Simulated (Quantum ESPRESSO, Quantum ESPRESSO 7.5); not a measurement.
# Work-function anisotropy of Pt

Wanted: work functions of Pt face by face, under two functionals.

Method: plane-wave DFT, PBE, PseudoDojo norm-conserving pseudopotentials (geometry by pw.x at PBE, GBRV ultrasoft), in Quantum ESPRESSO 7.5.

**What experiment says.**

“Anisotropic work function of elemental crystals” (2019, arxiv:1902.07811) quotes from earlier work for Pt (clean single-crystal faces): work function of (111) (clean (111) face) 5.91 eV; work function of (100) (clean (100) face, which reconstructs) 5.7 eV; work function of (110) (clean (110) face, which reconstructs) 5.53 eV.

## 1. Set-up

The cell holds 5 atoms: 5 Pt. Its edges and angles: a = 2.772 Å, b = 2.772 Å, c = 25.053 Å, α = 90.0°, β = 90.0°, γ = 60.0°. It derives from Pt. Vacuum lies along c.

## 2. Relaxation with pw.x of (111), PBE

BFGS moves the free atoms until their forces fall under forc_conv_thr; those flagged 0 0 0 are held.

The input, 111.relax.in:

```
&control
  prefix = '111.relax'
  outdir = './out'
  pseudo_dir = './pseudo'
  nstep = 40
  forc_conv_thr = 0.001
  calculation = 'relax'
/
&system
  ibrav = 0
  nat = 5
  ntyp = 1
  ecutwfc = 40
  ecutrho = 200
  occupations = 'smearing'
  smearing = 'mv'
  degauss = 0.02
/
&electrons
  conv_thr = 1e-07
  mixing_beta = 0.4
  electron_maxstep = 120
  mixing_mode = 'local-TF'
/
&ions
/
ATOMIC_SPECIES
  Pt  195.0840  pt_pbe_v1.4.uspp.F.UPF
CELL_PARAMETERS angstrom
  2.77185858225127 0.00000000000000 0.00000000000000
  1.38592929112563 2.40049994792751 0.00000000000000
  0.00000000000000 0.00000000000000 25.05285222089334
ATOMIC_POSITIONS crystal
  Pt  0.666666666700 0.666666666700 0.319324918754
  Pt  0.000000000000 0.000000000000 0.409662459377
  Pt  0.333333333300 0.333333333300 0.500000000000 0 0 0
  Pt  0.666666666700 0.666666666700 0.590337540623
  Pt  0.000000000000 0.000000000000 0.680675081246
K_POINTS automatic
  12 12 1 0 0 0
```

Launch:

```bash
$ OMP_NUM_THREADS=1 mpirun -n 4 pw.x -nk 4 -in 111.relax.in > 111.relax.out
```

Log:

```text
Program PWSCF v.7.5 starts
[citation notice left out]

     Parallel version (MPI & OpenMP), running on       4 processor cores
     Number of MPI processes:                 4
     Threads/MPI process:                     1

     MPI processes distributed on     1 nodes
[...]
Current dimensions of program PWSCF are:
     Max number of different atomic species (ntypx) = 10
     Max number of k-points (npk) =  40000
     Max angular momentum in pseudopotentials (lmaxx) =  4
     Message from routine setup:
     using ibrav=0 with symmetry is DISCOURAGED, use correct ibrav instead

     K-points division:     npool     =       4
     Subspace diagonalization in iterative solution of the eigenvalue problem:
     a serial algorithm will be used

     G-vector sticks info
     --------------------
     sticks:   dense  smooth     PW     G-vecs:    dense   smooth      PW
     Sum         379     301     97                53811    38531    7129

     Using Slab Decomposition

     bravais-lattice index     =            0
     lattice parameter (alat)  =       5.2381  a.u.
     unit-cell volume          =    1124.9327 (a.u.)^3
     number of atoms/cell      =            5
     number of atomic types    =            1
     number of electrons       =        80.00
     number of Kohn-Sham states=           48
     kinetic-energy cutoff     =      40.0000  Ry
     charge density cutoff     =     200.0000  Ry
     scf convergence threshold =      1.0E-07
     mixing beta               =       0.4000
     number of iterations used =            8  local-TF  mixing
     energy convergence thresh.=      1.0E-04
     force convergence thresh. =      1.0E-03
     Exchange-correlation=  SLA  PW   PBX  PBC
                           (   1   4   3   4   0   0   0)
     nstep                     =           40

     celldm(1)=   5.238054  celldm(2)=   0.000000  celldm(3)=   0.000000
     celldm(4)=   0.000000  celldm(5)=   0.000000  celldm(6)=   0.000000

     crystal axes: (cart. coord. in units of alat)
               a(1) = (   1.000000   0.000000   0.000000 )
               a(2) = (   0.500000   0.866025   0.000000 )
               a(3) = (   0.000000   0.000000   9.038287 )

     reciprocal axes: (cart. coord. in units 2 pi/alat)
               b(1) = (  1.000000 -0.577350  0.000000 )
               b(2) = (  0.000000  1.154701  0.000000 )
               b(3) = (  0.000000  0.000000  0.110640 )

     PseudoPot. # 1 for Pt read from file:
     ./pseudo/pt_pbe_v1.4.uspp.F.UPF
     Pseudo is Ultrasoft + core correction, Zval = 16.0
     Generated by new atomic code, or converted to UPF format
     Using radial grid of  985 points,  6 beta functions with:
                l(1) =   0
                l(2) =   0
                l(3) =   1
                l(4) =   1
                l(5) =   2
                l(6) =   2
     Q(r) pseudized with  8 coefficients,  rinner =    1.300   1.300   1.300
                                                       1.300   1.300

     atomic species   valence    mass     pseudopotential
     Pt               16.00   195.08400     Pt( 1.00)

     12 Sym. Ops., with inversion, found ( 6 have fractional translation)

   Cartesian axes

     site n.     atom                  positions (alat units)
         1        Pt     tau(   1) = (   1.0000000   0.5773503   2.8861501  )
         2        Pt     tau(   2) = (   0.0000000   0.0000000   3.7026467  )
         3        Pt     tau(   3) = (   0.5000000   0.2886751   4.5191433  )
         4        Pt     tau(   4) = (   1.0000000   0.5773503   5.3356399  )
         5        Pt     tau(   5) = (   0.0000000   0.0000000   6.1521365  )

     number of k points=    19  Marzari-Vanderbilt smearing, width (Ry)=  0.0200
                       cart. coord. in units 2pi/alat
        k(    1) = (   0.0000000   0.0000000   0.0000000), wk =   0.0138889
        k(    2) = (   0.0000000   0.0962250   0.0000000), wk =   0.0833333
        k(    3) = (   0.0000000   0.1924501   0.0000000), wk =   0.0833333
        k(    4) = (   0.0000000   0.2886751   0.0000000), wk =   0.0833333
        k(    5) = (   0.0000000   0.3849002   0.0000000), wk =   0.0833333
        k(    6) = (   0.0000000   0.4811252   0.0000000), wk =   0.0833333
        k(    7) = (   0.0000000  -0.5773503   0.0000000), wk =   0.0416667
        k(    8) = (   0.0833333   0.1443376   0.0000000), wk =   0.0833333
        k(    9) = (   0.0833333   0.2405626   0.0000000), wk =   0.1666667
        k(   10) = (   0.0833333   0.3367877   0.0000000), wk =   0.1666667
[...]
k(   19) = (   0.3333333  -0.5773503   0.0000000), wk =   0.0277778

     Dense  grid:    53811 G-vectors     FFT dimensions: (  24,  24, 216)

     Smooth grid:    38531 G-vectors     FFT dimensions: (  24,  24, 192)

     Estimated max dynamical RAM per process >     100.93 MB

     Estimated total dynamical RAM >     364.32 MB

     Initial potential from superposition of free atoms

     starting charge      77.4999, renormalised to      80.0000

     negative rho (up, down):  9.348E-01 0.000E+00
     Starting wfcs are   60 randomized atomic wfcs

     total cpu time spent up to now is        6.3 secs

     per-process dynamical memory:    54.3 Mb

     Self-consistent Calculation

     iteration #  1     ecut=    40.00 Ry     beta= 0.40
     Davidson diagonalization with overlap
     ethr =  1.00E-02,  avg # of iterations =  5.7

     negative rho (up, down):  8.804E-01 0.000E+00

     total cpu time spent up to now is       15.4 secs

     total energy              =   -1053.54567769 Ry
     estimated scf accuracy    <      13.04906968 Ry

     iteration #  2     ecut=    40.00 Ry     beta= 0.40
[...]
negative rho (up, down):  8.544E-01 0.000E+00

[...]
total energy              =   -1053.31704445 Ry
     estimated scf accuracy    <       1.78668356 Ry

     iteration #  3     ecut=    40.00 Ry     beta= 0.40
[...]
negative rho (up, down):  8.518E-01 0.000E+00

[...]
total energy              =   -1053.34014738 Ry
     estimated scf accuracy    <       0.23948742 Ry

     iteration #  4     ecut=    40.00 Ry     beta= 0.40
[...]
negative rho (up, down):  8.602E-01 0.000E+00

[...]
total energy              =   -1053.38310869 Ry
     estimated scf accuracy    <       0.00494109 Ry

     iteration #  5     ecut=    40.00 Ry     beta= 0.40
[...]
negative rho (up, down):  8.764E-01 0.000E+00

[...]
Self-consistent Calculation

     iteration #  1     ecut=    40.00 Ry     beta= 0.40
     Davidson diagonalization with overlap
     ethr =  1.00E-06,  avg # of iterations =  6.0

     negative rho (up, down):  8.661E-01 0.000E+00

     total cpu time spent up to now is      122.1 secs

     total energy              =   -1053.38350396 Ry
     estimated scf accuracy    <       0.00289603 Ry

[...]
iteration #  8     ecut=    40.00 Ry     beta= 0.40
[...]
negative rho (up, down):  8.661E-01 0.000E+00

[...]
End of self-consistent calculation

[...]
the Fermi energy is     7.0665 ev

!    total energy              =   -1053.38354853 Ry
     estimated scf accuracy    <       0.00000010 Ry
     smearing contrib. (-TS)   =      -0.00174170 Ry
     internal energy E=F+TS    =   -1053.38180683 Ry

     The total energy is F=E-TS. E is the sum of the following terms:
     one-electron contribution =   -8287.63483453 Ry
     hartree contribution      =    4171.69204118 Ry
     xc contribution           =    -284.43567339 Ry
     ewald contribution        =    3346.99665992 Ry

     convergence has been achieved in   8 iterations

     negative rho (up, down):  8.661E-01 0.000E+00

     Forces acting on atoms (cartesian axes, Ry/au):

     atom    1 type  1   force =     0.00000000    0.00000000   -0.01499461
     atom    2 type  1   force =     0.00000000    0.00000000    0.00446300
     atom    3 type  1   force =     0.00000000   -0.00000000    0.00000000
     atom    4 type  1   force =    -0.00000000    0.00000000   -0.00446300
     atom    5 type  1   force =    -0.00000000   -0.00000000    0.01499461

     Total force =     0.022125     Total SCF correction =     0.000256
     Energy error            =      8.3E-04 Ry
     Gradient error          =      1.5E-02 Ry/Bohr

     number of scf cycles    =   2
     number of bfgs steps    =   1

     energy             old  =   -1053.3827206486 Ry
     energy             new  =   -1053.3835485259 Ry

     CASE: energy            _new < energy            _old

     new trust radius        =       0.0215773876 bohr
     new conv_thr            =       0.0000000083 Ry

ATOMIC_POSITIONS (crystal)
Pt               0.6666666667        0.6666666667        0.3184548182
Pt              -0.0000000000        0.0000000000        0.4100253967
Pt               0.3333333333        0.3333333333        0.5000000000    0   0   0
Pt               0.6666666667        0.6666666667        0.5899746033
Pt               0.0000000000       -0.0000000000        0.6815451818

[...]
NEW-OLD atomic charge density approx. for the potential

     negative rho (up, down):  8.632E-01 0.000E+00

     total cpu time spent up to now is      167.1 secs

     per-process dynamical memory:    83.5 Mb

     Self-consistent Calculation

     iteration #  1     ecut=    40.00 Ry     beta= 0.40
     Davidson diagonalization with overlap
     ethr =  1.00E-06,  avg # of iterations =  6.0

     negative rho (up, down):  8.632E-01 0.000E+00

     total cpu time spent up to now is      178.4 secs

     total energy              =   -1053.38403516 Ry
     estimated scf accuracy    <       0.00673639 Ry

[...]
iteration # 10     ecut=    40.00 Ry     beta= 0.40
[...]
negative rho (up, down):  8.631E-01 0.000E+00

[...]
End of self-consistent calculation

[...]
the Fermi energy is     7.0563 ev

!    total energy              =   -1053.38412576 Ry
     estimated scf accuracy    <          4.9E-09 Ry
     smearing contrib. (-TS)   =      -0.00163125 Ry
     internal energy E=F+TS    =   -1053.38249450 Ry

     The total energy is F=E-TS. E is the sum of the following terms:
     one-electron contribution =   -8266.25081247 Ry
     hartree contribution      =    4161.00714195 Ry
     xc contribution           =    -284.42456589 Ry
     ewald contribution        =    3336.28574191 Ry

     convergence has been achieved in  10 iterations

     negative rho (up, down):  8.631E-01 0.000E+00

     Forces acting on atoms (cartesian axes, Ry/au):

     atom    1 type  1   force =     0.00000000    0.00000000   -0.01066910
     atom    2 type  1   force =     0.00000000   -0.00000000   -0.00066875
     atom    3 type  1   force =     0.00000000    0.00000000    0.00000000
     atom    4 type  1   force =     0.00000000    0.00000000    0.00066875
     atom    5 type  1   force =     0.00000000   -0.00000000    0.01066910

     Total force =     0.015118     Total SCF correction =     0.000317
     Energy error            =      5.8E-04 Ry
     Gradient error          =      1.1E-02 Ry/Bohr

     number of scf cycles    =   3
     number of bfgs steps    =   2

     energy             old  =   -1053.3835485259 Ry
     energy             new  =   -1053.3841257590 Ry

     CASE: energy            _new < energy            _old

     new trust radius        =       0.0323660814 bohr
     new conv_thr            =       0.0000000058 Ry

ATOMIC_POSITIONS (crystal)
Pt               0.6666666667        0.6666666667        0.3177711678
Pt               0.0000000000       -0.0000000000        0.4100963298
Pt               0.3333333333        0.3333333333        0.5000000000    0   0   0
Pt               0.6666666667        0.6666666667        0.5899036702
Pt               0.0000000000       -0.0000000000        0.6822288322

[...]
NEW-OLD atomic charge density approx. for the potential

     negative rho (up, down):  8.585E-01 0.000E+00

     total cpu time spent up to now is      237.9 secs

     per-process dynamical memory:    75.3 Mb

[...]
!    total energy              =   -1053.38463256 Ry
[...]
Total force =     0.011765     Total SCF correction =     0.000182
[...]
number of bfgs steps    =   3
[...]
energy             new  =   -1053.3846325639 Ry
[...]
new trust radius        =       0.0388275882 bohr
[...]
!    total energy              =   -1053.38498422 Ry
[...]
Total force =     0.013852     Total SCF correction =     0.000215
[...]
number of bfgs steps    =   4
[...]
energy             new  =   -1053.3849842241 Ry
[...]
new trust radius        =       0.0349565739 bohr
[...]
!    total energy              =   -1053.38527748 Ry
[...]
Total force =     0.014585     Total SCF correction =     0.000192
[...]
number of bfgs steps    =   5
[...]
energy             new  =   -1053.3852774767 Ry
[...]
new trust radius        =       0.0384522313 bohr
[...]
!    total energy              =   -1053.38561933 Ry
[...]
Total force =     0.012078     Total SCF correction =     0.000032
[...]
number of bfgs steps    =   6
[...]
energy             new  =   -1053.3856193331 Ry
[...]
new trust radius        =       0.0342799099 bohr
[...]
Self-consistent Calculation

     iteration #  1     ecut=    40.00 Ry     beta= 0.40
     Davidson diagonalization with overlap
     ethr =  1.00E-06,  avg # of iterations =  7.8

     negative rho (up, down):  8.700E-01 0.000E+00

     total cpu time spent up to now is      572.4 secs

     total energy              =   -1053.38344383 Ry
     estimated scf accuracy    <       0.15163340 Ry

[...]
iteration #  5     ecut=    40.00 Ry     beta= 0.40
[...]
negative rho (up, down):  8.712E-01 0.000E+00

[...]
total energy              =   -1053.38588
[key lines of the parts left out:]
the Fermi energy is     7.0147 ev
convergence has been achieved in  12 iterations
```

Elapsed: 12 min, on 4 MPI ranks of AMD EPYC 7571, shared host; peak memory 0.54 GiB; 47 min of CPU time.

Step by step:

| step | energy less that of the first step (eV) | largest force (eV/Å) |
| --- | --- | --- |
| 1 | 0.0000 | 0.5043 |
| 2 | -0.0113 | 0.3855 |
| 3 | -0.0191 | 0.2743 |
| 4 | -0.0260 | 0.1555 |
| 5 | -0.0308 | 0.2496 |
| 6 | -0.0348 | 0.2632 |
| 7 | -0.0394 | 0.2083 |
| 8 | -0.0428 | 0.0867 |
| 9 | -0.0434 | 0.0191 |

The atoms that moved most (Å):

| atom | dx | dy | dz | length |
| --- | --- | --- | --- | --- |
| Pt1 | 0.000 | 0.000 | -0.114 | 0.114 |
| Pt5 | 0.000 | 0.000 | 0.114 | 0.114 |
| Pt4 | 0.000 | 0.000 | 0.038 | 0.038 |
| Pt2 | 0.000 | 0.000 | -0.038 | 0.038 |

Final coordinates:

```cif
data_structure
_symmetry_space_group_name_H-M 'P 1'
_symmetry_Int_Tables_number 1
_cell_length_a 2.7719
_cell_length_b 2.7719
_cell_length_c 25.0529
_cell_angle_alpha 90.000
_cell_angle_beta 90.000
_cell_angle_gamma 60.000
_cell_volume 166.70
loop_
_atom_site_label
_atom_site_type_symbol
_atom_site_fract_x
_atom_site_fract_y
_atom_site_fract_z
_atom_site_occupancy
Pt1 Pt 0.66667 0.66667 0.31479 1
Pt2 Pt 0.00000 0.00000 0.40815 1
Pt3 Pt 0.33333 0.33333 0.50000 1
Pt4 Pt 0.66667 0.66667 0.59185 1
Pt5 Pt 0.00000 0.00000 0.68521 1
```

The relaxation lowers the energy by 9 meV an atom. On the free atoms the largest force ends at 0.019 eV/Å.

Numbers from this step:

```
free energy  : -14332.0455 eV
Fermi energy : 7.011 eV
```

(Part 1 of 6 ends here.)

[Logs are printed without paths, hosts, clocks, repeated set-up lines and the standing remarks that a program may print on its own settings, such as how far it seeks lower states.]

[Hosts, paths, dates, database ids (printed as entryN), source tags and the programs' standing remarks are cut or masked in the printed files.]

[Maps of the electrostatic potential energy from the unnamed code leave out the sawtooth potential of an applied field or a dipole correction, so their vacuum need not be flat; planar profiles and work functions include it.]
